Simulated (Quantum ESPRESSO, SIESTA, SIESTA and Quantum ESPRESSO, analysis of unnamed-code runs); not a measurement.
# Levels of N_Si in SiC (F-43m), rung by rung (SIESTA and Quantum ESPRESSO)

Question: at which Fermi levels does N_Si in SiC (F-43m) change its charge, and how much of the answer depends on the basis and the program? The model is a cell of 54 host atoms with 1 Si taken out and 1 N put in.

Program: SIESTA and Quantum ESPRESSO. Level of theory: SIESTA numerical-orbital DFT, PBEsol, DZP basis, PseudoDojo 0.4.1 potentials converted to PSML; charged supercells in a uniform background, point-charge correction with alignment at far sites. Results are calculated unless marked as measured.

Most raw output is cut from this account.

## 1. Set-up

The cell holds 54 atoms: 26 Si, 27 C and 1 N. Cell: a = 9.283 Å, b = 9.283 Å, c = 9.283 Å, α = 60.0°, β = 60.0°, γ = 60.0°. It derives from SiC (space group F-43m). Nearest the centre at fractional (0.333, 0.667, 0.667): N35 at 0.00 Å, C36 at 1.89 Å, C18 at 1.89 Å, C30 at 1.89 Å, C34 at 1.89 Å, Si25 at 3.09 Å, Si13 at 3.09 Å, Si21 at 3.09 Å.

As a file:

```
CELL_PARAMETERS angstrom
0.00000 6.56441 6.56441
6.56441 0.00000 6.56441
6.56441 6.56441 0.00000
ATOMIC_POSITIONS crystal
Si 0.00000 0.00000 0.00000
C 0.08333 0.08333 0.08333
Si 0.00000 0.00000 0.33333
C 0.08333 0.08333 0.41667
Si 0.00000 0.00000 0.66667
C 0.08333 0.08333 0.75000
Si 0.00000 0.33333 0.00000
C 0.08333 0.41667 0.08333
Si 0.00000 0.33333 0.33333
C 0.08333 0.41667 0.41667
Si 0.00000 0.33333 0.66667
C 0.08333 0.41667 0.75000
Si 0.00000 0.66667 0.00000
C 0.08333 0.75000 0.08333
Si 0.00000 0.66667 0.33333
C 0.08333 0.75000 0.41667
Si 0.00000 0.66667 0.66667
C 0.08333 0.75000 0.75000
Si 0.33333 0.00000 0.00000
C 0.41667 0.08333 0.08333
Si 0.33333 0.00000 0.33333
C 0.41667 0.08333 0.41667
Si 0.33333 0.00000 0.66667
C 0.41667 0.08333 0.75000
Si 0.33333 0.33333 0.00000
C 0.41667 0.41667 0.08333
Si 0.33333 0.33333 0.33333
C 0.41667 0.41667 0.41667
Si 0.33333 0.33333 0.66667
C 0.41667 0.41667 0.75000
Si 0.33333 0.66667 0.00000
C 0.41667 0.75000 0.08333
Si 0.33333 0.66667 0.33333
C 0.41667 0.75000 0.41667
N 0.33333 0.66667 0.66667
C 0.41667 0.75000 0.75000
Si 0.66667 0.00000 0.00000
C 0.75000 0.08333 0.08333
Si 0.66667 0.00000 0.33333
C 0.75000 0.08333 0.41667
Si 0.66667 0.00000 0.66667
C 0.75000 0.08333 0.75000
Si 0.66667 0.33333 0.00000
C 0.75000 0.41667 0.08333
Si 0.66667 0.33333 0.33333
C 0.75000 0.41667 0.41667
Si 0.66667 0.33333 0.66667
C 0.75000 0.41667 0.75000
Si 0.66667 0.66667 0.00000
C 0.75000 0.75000 0.08333
Si 0.66667 0.66667 0.33333
C 0.75000 0.75000 0.41667
Si 0.66667 0.66667 0.66667
C 0.75000 0.75000 0.75000
```

Known beforehand: the electronic dielectric constant, 7.10, and the static one, 10.43, from a response run on this crystal (DFPT, PBEsol, Quantum ESPRESSO) at that run's own cell.

The cell's shortest repeat is 9.3 Å.

The primitive cell was relaxed at this level beforehand, to 20.95 Å³.

The defect-free supercell was relaxed beforehand, from displaced atoms: they ended at most 0.01 Å from the sites they started about, so the symmetric structure holds.

## 2. Band edges

Levels are counted from the valence top, which comes from the unit cell, dense mesh; the energy of the host comes from the defect-free supercell at the defects' own k-points, so that the host's part of the sampling error cancels.

host.fdf

```
SystemName                      SiC
SystemLabel                     host
NumberOfSpecies                 2
NumberOfAtoms                   2
%block ChemicalSpeciesLabel
  1   14 Si
  2    6 C
%endblock ChemicalSpeciesLabel
LatticeConstant                 1.0 Ang
%block LatticeVectors
     0.000001000     2.188136000     2.188136000
     2.188136000     0.000001000     2.188136000
     2.188136000     2.188136000     0.000001000
%endblock LatticeVectors
AtomicCoordinatesFormat         Fractional
%block AtomicCoordinatesAndAtomicSpecies
     0.000003199     0.000003199     0.000003199  1
     0.249996972     0.249996972     0.249996972  2
%endblock AtomicCoordinatesAndAtomicSpecies
%block kgrid.MonkhorstPack
   12   0   0  0.00
    0  12   0  0.00
    0   0  12  0.00
%endblock kgrid.MonkhorstPack
XC.Functional                   GGA
XC.Authors                      PBEsol
PAO.BasisSize                   DZP
PAO.EnergyShift                 0.005 Ry
Mesh.Cutoff                     300 Ry
OccupationFunction              FD
ElectronicTemperature           0.01 eV
MaxSCFIterations                150
SCF.MustConverge                true
SCF.Mixer.Method                Pulay
SCF.Mixer.Weight                0.2
SCF.Mixer.History               10
SCF.DM.Tolerance                1.0e-4
SCF.H.Tolerance                 1.0e-3 eV
WriteForces                     true
Charge.Mulliken                 end
```

Command:

```console
OMP_NUM_THREADS=1 siesta host.fdf > host.out
```

The job ended after 22 s (1 MPI rank of Arm Neoverse V2, shared host; peak memory 0.2 GiB).

The gap at this level is 1.23 eV.

Test of the sampling: at one point at (¼, ¼, ¼) the host's energy lies 128 meV an atom above its value on the primitive cell's dense mesh, too far, so all defect runs take a 2×2×2 mesh.

## 3. Relaxing each charge state

Each state starts from the atoms near the defect displaced at random, so that no symmetry of the ideal site is imposed. An odd electron count needs spin polarisation, and the total moment is held fixed to keep the state apart from its neighbours in spin. Charge 0 is shown in full.

defect.fdf

```
SystemName                      Si26C27N
SystemLabel                     defect
NumberOfSpecies                 3
NumberOfAtoms                   54
%block ChemicalSpeciesLabel
  1   14 Si
  2    6 C
  3    7 N
%endblock ChemicalSpeciesLabel
LatticeConstant                 1.0 Ang
%block LatticeVectors
     0.000003000     6.564408000     6.564408000
     6.564408000     0.000003000     6.564408000
     6.564408000     6.564408000     0.000003000
%endblock LatticeVectors
AtomicCoordinatesFormat         Fractional
%block AtomicCoordinatesAndAtomicSpecies
     0.006069843    -0.002833917    -0.003605843  1
     0.083332324     0.083332324     0.083332324  2
     0.000035731     0.006193366     0.329844840  1
     0.083653996     0.078064798     0.422133176  2
    -0.003885834     0.000111880     0.664326921  1
     0.080384364     0.079007768     0.755080792  2
    -0.001337342     0.331992828    -0.003700462  1
     0.077001901     0.419579947     0.086384616  2
     0.000001066     0.333334400     0.333334400  1
     0.083332324     0.416665657     0.416665657  2
     0.000001066     0.333334400     0.666667733  1
     0.086795083     0.412977475     0.746086944  2
    -0.004902965     0.668508947     0.005130125  1
     0.089721701     0.749377326     0.080742001  2
     0.000001066     0.666667733     0.333334400  1
     0.087993607     0.751800699     0.415899653  2
    -0.005012300     0.672316597     0.665729196  1
     0.089634332     0.749171252     0.748409006  2
     0.333334400     0.000001066     0.000001066  1
     0.416665657     0.083332324     0.083332324  2
     0.328308488    -0.000673506     0.333351485  1
     0.415758524     0.088094963     0.418417447  2
     0.338849823     0.000223359     0.666153249  1
     0.416665657     0.083332324     0.749998991  2
     0.332033993     0.328355916     0.000708686  1
     0.418235391     0.420529468     0.077019624  2
     0.333334400     0.333334400     0.333334400  1
     0.422114550     0.411464301     0.417329613  2
     0.329597040     0.332871209     0.672951994  1
     0.417265460     0.416888663     0.744236505  2
     0.337559566     0.661444663     0.002988571  1
     0.416665657     0.749998991     0.083332324  2
     0.339903824     0.664521658     0.330637852  1
     0.421224227     0.744614262     0.415091395  2
     0.338443438     0.665585976     0.668018181  3
     0.411882936     0.747980898     0.751406474  2
     0.666667733     0.000001066     0.000001066  1
     0.749998991     0.083332324     0.083332324  2
     0.667522921    -0.004024280     0.330673514  1
     0.749998991     0.083332324     0.416665657  2
     0.666667733     0.000001066     0.666667733  1
     0.749998991     0.083332324     0.749998991  2
     0.662559411     0.331052094     0.005981062  1
     0.749998991     0.416665657     0.083332324  2
     0.660341075     0.337186855     0.334362532  1
     0.748773773     0.415137386     0.413023015  2
     0.671071730     0.336098779     0.664709331  1
     0.743870453     0.417434796     0.751019771  2
     0.666667733     0.666667733     0.000001066  1
     0.749998991     0.749998991     0.083332324  2
     0.662265202     0.664612032     0.339166748  1
     0.747152529     0.747764253     0.423206914  2
     0.666373494     0.663013558     0.664353492  1
     0.749998991     0.749998991     0.749998991  2
%endblock AtomicCoordinatesAndAtomicSpecies
%block kgrid.MonkhorstPack
    2   0   0  0.50
    0   2   0  0.50
    0   0   2  0.50
%endblock kgrid.MonkhorstPack
XC.Functional                   GGA
XC.Authors                      PBEsol
PAO.BasisSize                   DZP
PAO.EnergyShift                 0.005 Ry
Mesh.Cutoff                     300 Ry
Spin                            polarized
%block DM.InitSpin
    18   0.200
    30   0.200
    34   0.200
    35   0.200
    36   0.200
%endblock DM.InitSpin
Spin.Fix                        true
Spin.Total                      1.0
OccupationFunction              FD
ElectronicTemperature           0.01 eV
MaxSCFIterations                150
SCF.MustConverge                true
SCF.Mixer.Method                Pulay
SCF.Mixer.Weight                0.1
SCF.Mixer.History               10
SCF.DM.Tolerance                3.0e-4
SCF.H.Tolerance                 3.0e-3 eV
WriteForces                     true
Charge.Mulliken                 end
SaveRho                         true
SaveElectrostaticPotential      true
Charge.Hirshfeld                end
Charge.Voronoi                  end
MD.TypeOfRun                    Broyden
MD.Steps                        90
MD.MaxForceTol                  0.04 eV/Ang
MD.MaxDispl                     0.15 Ang
WriteCoorStep                   true
AtomCoorFormatOut               Fractional
```

Command:

```console
OMP_NUM_THREADS=1 siesta defect.fdf > defect.out
```

Elapsed: 57 min, on 1 MPI rank; peak memory 1.2 GiB.

The steps and moves of this run count from the displaced start.

The steps of the relaxation:

| step | energy less that of the first step (eV) | largest force (eV/Å) |
| --- | --- | --- |
| 0 | 0.0000 | 2.0185 |
| 1 | -1.1161 | 0.9982 |
| 2 | -1.3147 | 0.7965 |
| 3 | -1.4298 | 0.6488 |
| 4 | -1.5216 | 0.4363 |
| 5 | -1.5754 | 0.2195 |
| 6 | -1.5833 | 0.1091 |
| 7 | -1.5860 | 0.0688 |
| 8 | -1.5869 | 0.0441 |

The atoms that moved most (Å):

| atom | dx | dy | dz | length |
| --- | --- | --- | --- | --- |
| C30 | 0.143 | -0.057 | 0.095 | 0.181 |
| C34 | 0.141 | 0.080 | -0.080 | 0.181 |
| C36 | -0.113 | -0.090 | -0.078 | 0.164 |
| C18 | -0.077 | 0.080 | 0.068 | 0.130 |
| Si23 | -0.024 | -0.061 | -0.065 | 0.092 |
| Si17 | -0.054 | 0.059 | 0.013 | 0.081 |
| Si13 | -0.064 | 0.025 | 0.035 | 0.077 |
| Si5 | -0.004 | 0.060 | 0.046 | 0.075 |

Neighbours of N35 at the end:

| atom | distance (Å) |
| --- | --- |
| C36 | 1.676 |
| C18 | 1.719 |
| C30 | 1.720 |
| C34 | 1.750 |
| Si31 | 3.044 |
| Si23 | 3.049 |
| Si53 | 3.051 |
| Si13 | 3.062 |
| Si25 | 3.063 |
| Si47 | 3.069 |
| Si5 | 3.070 |
| Si17 | 3.079 |
| Si29 | 3.081 |
| Si21 | 3.082 |
| Si51 | 3.082 |
| Si33 | 3.093 |

Energies on the run's own zero. States near gap, by row:

| spin | k | band | energy (eV) | filled by count |
| --- | --- | --- | --- | --- |
| up | 0 | 105 | -7.285 | 1 |
| up | 0 | 106 | -7.284 | 1 |
| up | 0 | 107 | -6.78 | 1 |
| up | 0 | 108 | -6.776 | 1 |
| up | 0 | 109 | -5.441 | 1 |
| up | 0 | 110 | -4.398 | 0 |
| up | 0 | 111 | -4.38 | 0 |
| up | 0 | 112 | -4.371 | 0 |
| up | 0 | 113 | -3.642 | 0 |
| up | 1 | 105 | -7.419 | 1 |
| up | 1 | 106 | -7.349 | 1 |
| up | 1 | 107 | -7.117 | 1 |
| up | 1 | 108 | -6.905 | 1 |
| up | 1 | 109 | -5.054 | 1 |
| up | 1 | 110 | -4.715 | 0 |
| up | 1 | 111 | -3.817 | 0 |
| up | 1 | 112 | -3.771 | 0 |
| up | 1 | 113 | -3.317 | 0 |
| down | 0 | 104 | -7.379 | 1 |
| down | 0 | 105 | -7.274 | 1 |
| down | 0 | 106 | -7.272 | 1 |
| down | 0 | 107 | -6.768 | 1 |
| down | 0 | 108 | -6.763 | 1 |
| down | 0 | 109 | -5.321 | 0 |
| down | 0 | 110 | -4.324 | 0 |
| down | 0 | 111 | -4.307 | 0 |
| down | 0 | 112 | -4.299 | 0 |
| down | 1 | 104 | -7.467 | 1 |
| down | 1 | 105 | -7.405 | 1 |
| down | 1 | 106 | -7.336 | 1 |
| down | 1 | 107 | -7.103 | 1 |
| down | 1 | 108 | -6.894 | 1 |
| down | 1 | 109 | -4.965 | 0 |
| down | 1 | 110 | -4.633 | 0 |
| down | 1 | 111 | -3.739 | 0 |
| down | 1 | 112 | -3.707 | 0 |

Spin density in the ac plane at fractional y = 0.667, through the centre, with atoms of Si and N within 0.45 Å of it.

Ten even steps from '_' (-0.05 × 1e-2 e/Å³) to '@' (9.56 × 1e-2 e/Å³), each cell a mean:
```
____________________________________________________
____________________________________________________
____________________________________________________
____________________________________________________
______....__________________________________________
______....__________________________________________
________..____--==::________________________________
____________..**##==::______________________________
______________--@@@@==______________________________
________________::--::______________________________
____________________________________________________
____________________......__________________________
____________________........________________________
____________________________________________________
____________________________________________________
____________________________________________________
____________________________________________________
____________________________________________________
____________________________________________________
____________________________________________________
____________________________________________________
____________________________________________________
____________________________________________________
____________________________________________________
```
Columns run along a (9.3 Å), rows up along c (9.3 Å). Atoms in or near the plane, at fractional coordinates: Si at (0.00, 0.00), Si at (0.00, 0.33), Si at (0.00, 0.67), Si at (0.33, 0.00), Si at (0.33, 0.34), N at (0.33, 0.67), Si at (0.67, 0.00), Si at (0.67, 0.34), Si at (0.67, 0.66).

Valence density in the ac plane at fractional y = 0.667, through the centre, with atoms of Si and N within 0.45 Å of it. It is the smooth field of the valence electrons, not physical close to the nuclei.

Ten steps, logarithmic in the rise over the least value, from '_' (0.1 e/Å³) to '@' (2.9 e/Å³), each cell a mean:
```
::--============--::==============::--==============
++++++==--::--==++++++==--::::--==++++++==--::::--==
++****++--....--++****++==::..::--++****++==::..::--
++**##**++--..::==**##**++--::::--++**##**++--::::--
++**####**++====++**####**++==--==++**####**++==--==
++**######****####**######**++++==++**######**++++==
==****##****##@@@@%%######****++====************++--
..==++**++++##@@@@@@%%**++++**++--__==++++++++++++::
::--======--++##@@@@@@**======++==::--======--======
++++++==--..::==##%%%%**==::::--==++++++==--::::--==
++****++--....::==******==::..::==++****++==::..::==
++**##**++--::--==++****++==--::--++**##**++==::::==
++**####**++====++**######**++====++**####**++======
++**######**++==++**########**++==++**######**++++==
++************==--++**********++====++**********++--
..==++++++++++==__::++++++++++++--__==++++++++++++::
::--============----======----====----==============
++++++==--::::==++++++++--::::--==++++++==--::::--==
++****++--....--==****++==::..::--++****++==::..::==
++******++--::--==++****++==--::--++******++--::::==
++**####**++======++######**======++**####**++======
++**######**++==++****####****++==++**######**++++==
++************====++**********++====************++--
__==++++++++++==__--++++++++++++--__==++++++++++++::
```
Columns run along a (9.3 Å), rows up along c (9.3 Å). Atoms in or near the plane, at fractional coordinates: Si at (0.00, 0.00), Si at (0.00, 0.33), Si at (0.00, 0.67), Si at (0.33, 0.00), Si at (0.33, 0.34), N at (0.33, 0.67), Si at (0.67, 0.00), Si at (0.67, 0.34), Si at (0.67, 0.66).

The states that were run, at 2×2×2 shifted by half a step, on 1 MPI rank of Arm Neoverse V2, shared host:

| charge | moment (μB) | outcome | structures computed | largest displacement of a host atom from its site (Å) | lowest empty less highest filled level (eV) | time |
| --- | --- | --- | --- | --- | --- | --- |
| +1 | 0 | converged | 7 | 0.20 | 1.42 | 22 min |
| 0 | 1 | converged | 9 | 0.20 | -0.28 | 57 min |

At charge 0 filled and empty levels, counted over both spins and all k-points, touch or overlap: the last carrier shares a level or a band, or the held moment keeps an electron of one spin above an empty level of the other.

Against the host's sites the lattice moves most at charge +1 (0.20 Å); the smallest move among the states is 0.20 Å.

[end of part 1 of 2]

[Logs are printed without paths, hosts, clocks, repeated set-up lines and the standing remarks that a program may print on its own settings, such as how far it seeks lower states.]

[Hosts, paths, dates, database ids (printed as entryN), source tags and the programs' standing remarks are cut or masked in the printed files.]

[For some hosts the program warned that the k-mesh of the response run may be too coarse for force constants and the static dielectric constant; such warnings are not shown here.]

[Charge tables in the logs are Mulliken or Hirshfeld populations, whose sizes and signs can differ; where basis functions stand at a vacancy, SIESTA counts their charge against the missing atom's valence.]

[In relaxation paths of CP2K, step 0 can be the structure after the first move, since the trajectory file begins there, and the last row can be the final structure solved once more.]

[This study's Quantum ESPRESSO runs used version 7.5.]
